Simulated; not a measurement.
## Starting-point dependence of the GW gap of BiOCl (P4/nmm)

One-shot GW is not self-consistent; how far does the start matter for BiOCl (P4/nmm)?

Calculated with an electronic-structure code; G0W0 on several functionals, plane waves, PAW.

Most raw output is cut from this account.

In doubt: masses and optical values from hybrid runs of this build are listed as unsure (steps 3, 4), which bears on the screening that GW takes from such a start.

### 1. The structure

It takes space group P4/nmm (No. 129, tetragonal). Conventional cell: a = 3.886 Å, b = 3.886 Å, c = 7.349 Å, α = 90.00°, β = 90.00°, γ = 90.00°. Bi has 4 O at 2.31 Å and 4 Cl at 3.06 Å nearest. Nearest to Cl lie 4 Bi at 3.06 Å. Nearest to O lie 4 Bi at 2.31 Å. Farther neighbours and most contacts between anions are not listed.

The cell and positions come from the Crystallography Open Database and are kept as given unless a step says otherwise. Spin-orbit coupling is left out unless a step names it. The default PAW set here is soft_2. Its files were made with PBE.

### 2. G0W0 on LDA

Now the one-shot GW correction: screening in the RPA, then the self-energy of the levels asked for.

This step: G0W0 on LDA, plane waves, PAW.

input.yaml reads:

```yaml
crystal:
  lattice:
    - [3.88551, 0.0, 0.0]
    - [0.0, 3.88551, 0.0]
    - [0.0, 0.0, 7.3489]
  atoms:
    - { symbol: Bi, position: [0.5, 0.0, 0.32904] }
    - { symbol: Bi, position: [0.0, 0.5, 0.67096] }
    - { symbol: Cl, position: [0.0, 0.5, 0.1472] }
    - { symbol: Cl, position: [0.5, 0.0, 0.8528] }
    - { symbol: O, position: [0.0, 0.0, 0.5] }
    - { symbol: O, position: [0.5, 0.5, 0.5] }
kpoints:
  mp_grid: { grid: [4, 4, 2] }
hamiltonian:
  xc: lda
scf:
  occupations: { method: fixed }
gw:
  n_empty_bands: 878
  ecut_chi: 230.0
  qp_bands: [v2, c2]
  qp_kpoints: band_edges
  screening: { model: contour_deformation }
```

Launch:

```sh
> dft run input.yaml --threads 3 --pin off --max-ram 64512MiB --backend cuda --events-out ev --progress --plain --runs-dir out --devices 1 --max-vram 24GiB  # rebuilt from the run's record
```

Elapsed: 30 s, on 1 × NVIDIA H100 80GB HBM3 (shared by 3 runs) with 3 threads of AMD EPYC 7R13 (Zen 3), shared host; peak memory 2.9 GiB; 55 s of CPU time.

Numbers from this step:

| Property | Result |
| --- | --- |
| bands summed | 906 |
| RPA ε∞ on this mesh (eigenvalues) | 5.281, 6.602, 6.602 |
| plane waves in the screening matrix | 895 |
| q-points in the mesh | 32 |
| G0W0 gap on the mesh | 3.799 eV |
| k of the valence top | 0, 0.25, -0.5 |
| k of the conduction bottom | 0, 0, -0.5 |
| starting gap on the mesh | 2.570 eV |
| Z at the valence top | 0.7496 |
| Z at the conduction bottom | 0.8108 |
| least direct G0W0 gap on the computed points | 3.972 eV |

The gap on the mesh goes from 2.57 eV to 3.80 eV, a correction of +1.23 eV, though a band edge has moved to another state.

### 3. G0W0 on HSE06

One-shot GW remembers its start. Another functional's orbitals and levels show by how much.

This step: G0W0 on HSE06, plane waves, PAW.

Edit input.yaml of step 2 so:

```diff
@@ -15,3 +15,3 @@
 hamiltonian:
-  xc: lda
+  xc: hse06
 scf:
```

Elapsed: 74 s, on 1 × NVIDIA H100 80GB HBM3 (shared by 3 runs) with 3 threads; peak memory 3 GiB; 97 s of CPU time.

Numbers from this step:

- bands summed: 906
- RPA ε∞ on this mesh (eigenvalues): 4.069, 4.966, 4.966
- plane waves in the screening matrix: 895
- q-points in the mesh: 32
- G0W0 gap on the mesh: 4.311 eV
- k of the valence top: 0, -0.5, 0
- k of the conduction bottom: 0, 0, -0.5
- starting gap on the mesh: 3.697 eV
- Z at the valence top: 0.7914
- Z at the conduction bottom: 0.8372
- least direct G0W0 gap on the computed points: 4.481 eV

Against the run with 4×4×2 mesh, 878 empty bands, screening to 230 eV on LDA, the gap moves by +0.51 eV, while the start moved by +1.13 eV.

### 4. G0W0 on PBE0

This step: G0W0 on PBE0, plane waves, PAW.

Edit input.yaml of step 3 so:

```diff
@@ -15,3 +15,3 @@
 hamiltonian:
-  xc: hse06
+  xc: pbe0
 scf:
```

Elapsed: 1.7 min, on 1 × NVIDIA H100 80GB HBM3 (shared by 3 runs) with 3 threads; peak memory 3 GiB.

This step gave:

```
bands summed                                 : 906
RPA ε∞ on this mesh (eigenvalues)            : 3.822, 4.608, 4.608
plane waves in the screening matrix          : 895
G0W0 gap on the mesh                         : 4.503 eV
k of the valence top                         : 0, -0.5, 0
k of the conduction bottom                   : 0, 0, -0.5
starting gap on the mesh                     : 4.391 eV
least direct G0W0 gap on the computed points : 4.682 eV
```

Against the run with 4×4×2 mesh, 878 empty bands, screening to 230 eV on HSE06, the gap moves by +0.19 eV, while the start moved by +0.69 eV.

### 5. The starts together

All on the 4×4×2 mesh with 878 empty bands and screening to 230 eV. Times are wall times on 1 × NVIDIA H100 80GB HBM3 (shared by 3 runs) with 3 threads of AMD EPYC 7R13 (Zen 3), shared host, good to a factor of about two.

| start | starting gap (eV) | shift (eV) | G0W0 gap (eV) | RPA ε∞ (harmonic mean) | Z (valence, conduction) | time |
| --- | --- | --- | --- | --- | --- | --- |
| LDA | 2.57 | +1.23 | 3.80 | 6.09 | 0.75, 0.81 | 30 s |
| HSE06 | 3.70 | +0.61 | 4.31 | 4.63 | 0.79, 0.84 | 74 s |
| PBE0 | 4.39 | +0.11 | 4.50 | 4.31 | 0.80, 0.85 | 1.7 min |

How the two edges are built up, in eV (the quasiparticle level is the starting level plus Σx plus Σc less Vxc):

| run | edge | start | Σx | Σc | Vxc | Z | QP |
| --- | --- | --- | --- | --- | --- | --- | --- |
| LDA | valence top | 7.42 | -22.85 | 2.58 | -19.65 | 0.75 | 6.80 |
| LDA | conduction bottom | 10.09 | -9.93 | -3.77 | -14.22 | 0.81 | 10.60 |
| HSE06 | valence top | 7.12 | -22.09 | 1.99 | -19.60 | 0.79 | 6.62 |
| HSE06 | conduction bottom | 10.82 | -9.47 | -3.65 | -13.24 | 0.84 | 10.93 |
| PBE0 | valence top | 6.76 | -22.09 | 1.88 | -19.96 | 0.80 | 6.51 |
| PBE0 | conduction bottom | 11.15 | -9.45 | -3.58 | -12.89 | 0.85 | 11.01 |

For a hybrid start, Vxc holds its share of exact exchange. Where G0W0 reorders the edges (LDA), the two states listed lie further apart at the start than the starting gap.

### 6. What came out

| Item | Value |
| --- | --- |
| G0W0@LDA | 3.80 eV (start 2.57 eV) |
| G0W0@HSE06 | 4.31 eV (start 3.70 eV) |
| G0W0@PBE0 | 4.50 eV (start 4.39 eV) |
| known limits | not at the basis limit; no spin-orbit coupling; coarse k mesh |

In words: The starting gaps span 1.82 eV and the G0W0 gaps 0.70 eV. Between LDA and PBE0, 0.70 eV of the 1.82 eV survives, 39 %. PBE0 screens less than LDA (ε∞ 4.31 against 6.09). Of the 0.70 eV by which its G0W0 gap is higher, the correlation part gives +0.89 eV, and exchange with the one-particle terms, which follow the orbitals, −0.19 eV. The smallest correction, +0.11 eV, is on PBE0, the start nearest to reproducing itself. Bands and cutoff are finite, so the gap is not at the basis limit. The miss can reach some tenths of an eV and take either sign; the mesh is an error of its own. The 4×4×2 mesh is coarse for this cell (its supercell is 15 Å along the shortest edge). The RPA ε∞ on it, from the LDA start, is 5.28 and 6.60; such meshes misread the long-range screening, most where the gap is narrow. The program warns that the mesh is coarse for exact exchange, which bears on the hybrid start's gap. Where an edge is built on 6p states of lead, bismuth or thallium, scalar-relativistic gaps usually stand too wide, by a few tenths to over one eV. The many-body steps are scalar-relativistic: spin-orbit coupling is not in them.

[Paths, hosts, dates, memory and timing lines, banners, echoed tables and standing remarks are left out of the program output.]

[Logs are printed without paths, hosts, clocks, repeated set-up lines and the standing remarks that a program may print on its own settings, such as how far it seeks lower states.]

[Runs of the session that timed out or met a known fault of the program may be left out.]

[Cells called generated may have been cut or substituted from an entry of the Crystallography Open Database or the Materials Project.]

[Hosts, paths, dates, database ids (printed as entryN), source tags and the programs' standing remarks are cut or masked in the printed files.]
